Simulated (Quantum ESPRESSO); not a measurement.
## Fe3Ge: which magnetic order is lowest

Does Fe3Ge prefer parallel or opposed moments, or none?

Calculated with Quantum ESPRESSO 7.5; PBE; plane waves with GBRV 1.5 PBE potentials, no spin-orbit coupling.

Report form: the programs' logs are mostly left out.

**1. Set-up**

It takes space group Pm-3m (No. 221, cubic). The conventional cell has a = 3.661 Å, b = 3.661 Å, c = 3.661 Å, α = 90.00°, β = 90.00°, γ = 90.00°. Fe has 4 Ge at 2.59 Å and 8 Fe at 2.59 Å nearest. Nearest to Ge lie 12 Fe at 2.59 Å. Farther neighbours are not listed.

The cell comes from Materials Project 2023-11-01, a database of computed structures, and need not be the stable phase.

**2. Start 1: ferro +++**

The signs are those of the starting moments on the seeded atoms, the atoms that are given a moment.

pw.in reads:

```
&CONTROL
  calculation = 'scf'
  prefix = 'pwscf'
  outdir = './tmp'
  pseudo_dir = './pseudo'
  disk_io = 'nowf'
/
&SYSTEM
  ibrav = 0
  celldm(1) = 8
  nat = 4
  ntyp = 2
  ecutwfc = 40
  ecutrho = 280
  nbnd = 45
  occupations = 'smearing'
  smearing = 'fd'
  degauss = 0.00367493
  nspin = 2
  starting_magnetization(1) = 0.175
  starting_magnetization(2) = 0
/
&ELECTRONS
  conv_thr = 8d-09
  electron_maxstep = 150
  mixing_beta = 0.3
/
ATOMIC_SPECIES
Fe     55.8450 fe_pbe_v1.5.uspp.F.UPF
Ge     72.6300 ge_pbe_v1.4.uspp.F.UPF
CELL_PARAMETERS alat
   0.8646679327313    0.0000000000000    0.0000000000000
   0.0000000000000    0.8646679327313    0.0000000000000
   0.0000000000000    0.0000000000000    0.8646679327313
ATOMIC_POSITIONS crystal
Fe      0.0000000000    0.5000000000    0.5000000000
Fe      0.5000000000    0.5000000000    0.0000000000
Fe      0.5000000000    0.0000000000    0.5000000000
Ge      0.0000000000    0.0000000000    0.0000000000
K_POINTS automatic
8 8 8 0 0 0
```

Run with:

```bash
OMP_NUM_THREADS=1 mpirun -n 4 pw.x -nk 4 -in pw.in > pw.out
```

It took 23 s on 4 MPI ranks of Intel Xeon Platinum 8488C (Sapphire Rapids), shared host; peak memory 0.43 GiB.

Spin moment in the atom's sphere by atom:

| atom | spin moment in the atom's sphere (μB) |
| --- | --- |
| Fe1 | 2.29 |
| Fe2 | 2.29 |
| Fe3 | 2.29 |
| Ge4 | -0.12 |

Numbers from this step:

```yaml
smearing_term_ts: 0.02412 eV
magnetization: 6.632 μB
absolute_magnetization: 7.192 μB
final_state: ferromagnetic
```

**3. Start 2: antiferro q=(0,1/2,1/2) +−+−+−**

This order needs a doubled cell of 8 atoms. The wavevector q is in fractions of the reciprocal vectors of the crystal's primitive cell, as the cells of these inputs are built from it; moments change sign between cells as cos(2π q·R).

pw.in reads:

```
&CONTROL
  calculation = 'scf'
  prefix = 'pwscf'
  outdir = './tmp'
  pseudo_dir = './pseudo'
  disk_io = 'nowf'
/
&SYSTEM
  ibrav = 0
  celldm(1) = 8
  nat = 8
  ntyp = 3
  ecutwfc = 40
  ecutrho = 280
  nbnd = 77
  occupations = 'smearing'
  smearing = 'fd'
  degauss = 0.00367493
  nspin = 2
  starting_magnetization(1) = 0.175
  starting_magnetization(2) = -0.175
  starting_magnetization(3) = 0
/
&ELECTRONS
  conv_thr = 1.6d-08
  electron_maxstep = 150
  mixing_beta = 0.3
/
ATOMIC_SPECIES
Fe1    55.8450 fe_pbe_v1.5.uspp.F.UPF
Fe2    55.8450 fe_pbe_v1.5.uspp.F.UPF
Ge     72.6300 ge_pbe_v1.4.uspp.F.UPF
CELL_PARAMETERS alat
   0.8646679327313    0.0000000000000    0.0000000000000
   0.0000000000000    1.7293358654626    0.0000000000000
   0.0000000000000    0.8646679327313    0.8646679327313
ATOMIC_POSITIONS crystal
Fe1     0.0000000000    0.0000000000    0.5000000000
Fe2     0.0000000000    0.5000000000    0.5000000000
Fe1     0.5000000000    0.2500000000    0.0000000000
Fe2     0.5000000000    0.7500000000    0.0000000000
Fe1     0.5000000000    0.7500000000    0.5000000000
Fe2     0.5000000000    0.2500000000    0.5000000000
Ge      0.0000000000    0.0000000000    0.0000000000
Ge      0.0000000000    0.5000000000    0.0000000000
K_POINTS automatic
8 4 8 0 0 0
```

Elapsed: 4.3 min, on 4 MPI ranks; peak memory 1 GiB; 17 min of CPU time.

Spin moment in the atom's sphere by atom:

| atom | spin moment in the atom's sphere (μB) |
| --- | --- |
| Fe1 | 2.22 |
| Fe2 | -2.22 |
| Fe3 | 2.15 |
| Fe4 | -2.15 |
| Fe5 | 2.15 |
| Fe6 | -2.15 |
| Ge7 | 0.00 |
| Ge8 | 0.00 |

Numbers from this step:

```
smearing term TS       : 0.07278 eV
magnetization          : 0 μB
absolute magnetization : 13.59 μB
final state            : antiferromagnetic
```

**4. Run 3, typed as antiferro q=(0,0,1/2) +−+−−+**

The cell is doubled to 8 atoms to hold this order.

pw.in reads:

```
&CONTROL
  calculation = 'scf'
  prefix = 'pwscf'
  outdir = './tmp'
  pseudo_dir = './pseudo'
  disk_io = 'nowf'
/
&SYSTEM
  ibrav = 0
  celldm(1) = 8
  nat = 8
  ntyp = 3
  ecutwfc = 40
  ecutrho = 280
  nbnd = 77
  occupations = 'smearing'
  smearing = 'fd'
  degauss = 0.00367493
  nspin = 2
  starting_magnetization(1) = 0.175
  starting_magnetization(2) = -0.175
  starting_magnetization(3) = 0
/
&ELECTRONS
  conv_thr = 1.6d-08
  electron_maxstep = 150
  mixing_beta = 0.3
/
ATOMIC_SPECIES
Fe1    55.8450 fe_pbe_v1.5.uspp.F.UPF
Fe2    55.8450 fe_pbe_v1.5.uspp.F.UPF
Ge     72.6300 ge_pbe_v1.4.uspp.F.UPF
CELL_PARAMETERS alat
   0.8646679327313    0.0000000000000    0.0000000000000
   0.0000000000000    0.8646679327313    0.0000000000000
   0.0000000000000    0.0000000000000    1.7293358654626
ATOMIC_POSITIONS crystal
Fe1     0.0000000000    0.5000000000    0.2500000000
Fe2     0.0000000000    0.5000000000    0.7500000000
Fe1     0.5000000000    0.5000000000    0.0000000000
Fe2     0.5000000000    0.5000000000    0.5000000000
Fe2     0.5000000000    0.0000000000    0.2500000000
Fe1     0.5000000000    0.0000000000    0.7500000000
Ge      0.0000000000    0.0000000000    0.0000000000
Ge      0.0000000000    0.0000000000    0.5000000000
K_POINTS automatic
8 8 4 0 0 0
```

Run time: 2.7 min. Hardware: 4 MPI ranks; peak memory 0.85 GiB.

Spin moment in the atom's sphere by atom:

| atom | spin moment in the atom's sphere (μB) |
| --- | --- |
| Fe1 | 2.07 |
| Fe2 | -2.07 |
| Fe3 | 2.16 |
| Fe4 | -2.16 |
| Fe5 | -2.07 |
| Fe6 | 2.07 |
| Ge7 | -0.02 |
| Ge8 | 0.02 |

Read from the output:

```
smearing term TS       : 0.08439 eV
magnetization          : 0 μB
absolute magnetization : 13.11 μB
final state            : antiferromagnetic
```

**5. Run 4, typed as antiferro q=(1/2,1/2,1/2) +−+−+−**

The cell is doubled to 8 atoms to hold this order.

pw.in reads:

```
&CONTROL
  calculation = 'scf'
  prefix = 'pwscf'
  outdir = './tmp'
  pseudo_dir = './pseudo'
  disk_io = 'nowf'
/
&SYSTEM
  ibrav = 0
  celldm(1) = 8
  nat = 8
  ntyp = 3
  ecutwfc = 40
  ecutrho = 280
  nbnd = 77
  occupations = 'smearing'
  smearing = 'fd'
  degauss = 0.00367493
  nspin = 2
  starting_magnetization(1) = 0.175
  starting_magnetization(2) = -0.175
  starting_magnetization(3) = 0
/
&ELECTRONS
  conv_thr = 1.6d-08
  electron_maxstep = 150
  mixing_beta = 0.3
/
ATOMIC_SPECIES
Fe1    55.8450 fe_pbe_v1.5.uspp.F.UPF
Fe2    55.8450 fe_pbe_v1.5.uspp.F.UPF
Ge     72.6300 ge_pbe_v1.4.uspp.F.UPF
CELL_PARAMETERS alat
   1.7293358654626    0.0000000000000    0.0000000000000
   0.8646679327313    0.8646679327313    0.0000000000000
   0.8646679327313    0.0000000000000    0.8646679327313
ATOMIC_POSITIONS crystal
Fe1     0.5000000000    0.5000000000    0.5000000000
Fe2     0.0000000000    0.5000000000    0.5000000000
Fe1     0.0000000000    0.5000000000    0.0000000000
Fe2     0.5000000000    0.5000000000    0.0000000000
Fe1     0.0000000000    0.0000000000    0.5000000000
Fe2     0.5000000000    0.0000000000    0.5000000000
Ge      0.0000000000    0.0000000000    0.0000000000
Ge      0.5000000000    0.0000000000    0.0000000000
K_POINTS automatic
4 8 8 0 0 0
```

It took 1.8 min on 4 MPI ranks; peak memory 0.81 GiB; 7.3 min of CPU time.

This step gave:

| Quantity | Value |
| --- | --- |
| smearing term TS | 0.06548 eV |
| magnetization | 0 μB |
| absolute magnetization | 13.45 μB |
| final state | antiferromagnetic |
| largest moment | 2.147 μB |

**6. Run 5, typed as ferri ++−**

pw.in reads:

```
&CONTROL
  calculation = 'scf'
  prefix = 'pwscf'
  outdir = './tmp'
  pseudo_dir = './pseudo'
  disk_io = 'nowf'
/
&SYSTEM
  ibrav = 0
  celldm(1) = 8
  nat = 4
  ntyp = 3
  ecutwfc = 40
  ecutrho = 280
  nbnd = 42
  occupations = 'smearing'
  smearing = 'fd'
  degauss = 0.00367493
  nspin = 2
  starting_magnetization(1) = 0.175
  starting_magnetization(2) = -0.175
  starting_magnetization(3) = 0
/
&ELECTRONS
  conv_thr = 8d-09
  electron_maxstep = 150
  mixing_beta = 0.3
/
ATOMIC_SPECIES
Fe1    55.8450 fe_pbe_v1.5.uspp.F.UPF
Fe2    55.8450 fe_pbe_v1.5.uspp.F.UPF
Ge     72.6300 ge_pbe_v1.4.uspp.F.UPF
CELL_PARAMETERS alat
   0.8646679327313    0.0000000000000    0.0000000000000
   0.0000000000000    0.8646679327313    0.0000000000000
   0.0000000000000    0.0000000000000    0.8646679327313
ATOMIC_POSITIONS crystal
Fe1     0.0000000000    0.5000000000    0.5000000000
Fe1     0.5000000000    0.5000000000    0.0000000000
Fe2     0.5000000000    0.0000000000    0.5000000000
Ge      0.0000000000    0.0000000000    0.0000000000
K_POINTS automatic
8 8 8 0 0 0
```

Elapsed: 47 s, on 4 MPI ranks; peak memory 0.52 GiB.

This step gave:

```
smearing term TS       : 0.04169 eV
magnetization          : 2.557 μB
absolute magnetization : 6.841 μB
final state            : ferrimagnetic
largest moment         : 2.296 μB
```

**7. Run 6 (antiferro q=(0,0,1/2) +−+−+−)**

The cell is doubled to 8 atoms to hold this order.

pw.in reads:

```
&CONTROL
  calculation = 'scf'
  prefix = 'pwscf'
  outdir = './tmp'
  pseudo_dir = './pseudo'
  disk_io = 'nowf'
/
&SYSTEM
  ibrav = 0
  celldm(1) = 8
  nat = 8
  ntyp = 3
  ecutwfc = 40
  ecutrho = 280
  nbnd = 77
  occupations = 'smearing'
  smearing = 'fd'
  degauss = 0.00367493
  nspin = 2
  starting_magnetization(1) = 0.175
  starting_magnetization(2) = -0.175
  starting_magnetization(3) = 0
/
&ELECTRONS
  conv_thr = 1.6d-08
  electron_maxstep = 150
  mixing_beta = 0.3
/
ATOMIC_SPECIES
Fe1    55.8450 fe_pbe_v1.5.uspp.F.UPF
Fe2    55.8450 fe_pbe_v1.5.uspp.F.UPF
Ge     72.6300 ge_pbe_v1.4.uspp.F.UPF
CELL_PARAMETERS alat
   0.8646679327313    0.0000000000000    0.0000000000000
   0.0000000000000    0.8646679327313    0.0000000000000
   0.0000000000000    0.0000000000000    1.7293358654626
ATOMIC_POSITIONS crystal
Fe1     0.0000000000    0.5000000000    0.2500000000
Fe2     0.0000000000    0.5000000000    0.7500000000
Fe1     0.5000000000    0.5000000000    0.0000000000
Fe2     0.5000000000    0.5000000000    0.5000000000
Fe1     0.5000000000    0.0000000000    0.2500000000
Fe2     0.5000000000    0.0000000000    0.7500000000
Ge      0.0000000000    0.0000000000    0.0000000000
Ge      0.0000000000    0.0000000000    0.5000000000
K_POINTS automatic
8 8 4 0 0 0
```

Run time: 2.6 min. Hardware: 4 MPI ranks; peak memory 0.85 GiB; 10 min of CPU time.

This step gave:

```yaml
smearing_term_ts: 0.08905 eV
magnetization: 0 μB
absolute_magnetization: 14.28 μB
final_state: antiferromagnetic
largest_moment: 2.332 μB
```

**8. Start 7: no spin polarisation**

pw.in reads:

```
&CONTROL
  calculation = 'scf'
  prefix = 'pwscf'
  outdir = './tmp'
  pseudo_dir = './pseudo'
  disk_io = 'nowf'
/
&SYSTEM
  ibrav = 0
  celldm(1) = 8
  nat = 4
  ntyp = 2
  ecutwfc = 40
  ecutrho = 280
  nbnd = 41
  occupations = 'smearing'
  smearing = 'fd'
  degauss = 0.00367493
/
&ELECTRONS
  conv_thr = 8d-09
  electron_maxstep = 150
  mixing_beta = 0.3
/
ATOMIC_SPECIES
Fe     55.8450 fe_pbe_v1.5.uspp.F.UPF
Ge     72.6300 ge_pbe_v1.4.uspp.F.UPF
CELL_PARAMETERS alat
   0.8646679327313    0.0000000000000    0.0000000000000
   0.0000000000000    0.8646679327313    0.0000000000000
   0.0000000000000    0.0000000000000    0.8646679327313
ATOMIC_POSITIONS crystal
Fe      0.0000000000    0.5000000000    0.5000000000
Fe      0.5000000000    0.5000000000    0.0000000000
Fe      0.5000000000    0.0000000000    0.5000000000
Ge      0.0000000000    0.0000000000    0.0000000000
K_POINTS automatic
8 8 8 0 0 0
```

The job ended after 8.9 s (4 MPI ranks; peak memory 0.38 GiB; 35 s of CPU time).

Read from the output:

| Item | Value |
| --- | --- |
| smearing term TS | 0.1048 eV |
| final state | non-magnetic (no spin polarisation) |

**9. Ranking**

An order is kept where moments of 0.15 μB or more survive with the typed signs; meshes match where a doubled cell samples the same k points as the first cell.

Ferrimagnetic means that a moment over 0.15 μB on a transition or rare-earth metal, induced ones included, opposes the net moment. Orders:

| start | final state | typed order kept | energy over the lowest (meV a seeded atom) | largest site moment (μB) | net moment (μB a cell of the first run) | mesh matched | CPU time (s) |
| --- | --- | --- | --- | --- | --- | --- | --- |
| ferro +++ | ferromagnetic | yes | 0 | 2.288 | 6.632 | yes | 88.94 |
| antiferro q=(0,1/2,1/2) +-+-+- | antiferromagnetic | yes | 147.2 | 2.217 | 0 | yes | 1035 |
| antiferro q=(0,0,1/2) +-+--+ | antiferromagnetic | yes | 200.9 | 2.157 | 0 | yes | 640.2 |
| antiferro q=(1/2,1/2,1/2) +-+-+- | antiferromagnetic | yes | 152.9 | 2.147 | 0 | yes | 436.9 |
| ferri ++- | ferrimagnetic | yes | 210.1 | 2.296 | 2.557 | yes | 188.8 |
| antiferro q=(0,0,1/2) +-+-+- | antiferromagnetic | yes | 108.7 | 2.332 | 0 | yes | 625.3 |
| no spin polarisation | non-magnetic | - | 489.9 | 0 | 0 | yes | 34.51 |

**10. What came out**

| Quantity | Value |
| --- | --- |
| lowest state found | ferromagnetic (from ferro +++) |
| largest site moment | 2.29 μB |
| next state with moments | antiferromagnetic, 109 meV a seeded atom higher |
| state without moments | 490 meV a seeded atom higher |

In words: Only these 7 starts were compared; other wavevectors, canted and longer-period orders were not.

[Logs and program files are shortened in this print: banners, set-up blocks, solver, clock and traceback lines can be left out without a mark of their own.]

[Logs are printed without paths, hosts, clocks, repeated set-up lines and the standing remarks that a program may print on its own settings, such as how far it seeks lower states.]

[Hosts, paths, dates, database ids (printed as entryN), source tags and the programs' standing remarks are cut or masked in the printed files.]

[Where a cell is said to come from a database of computed structures, the database is the Materials Project.]
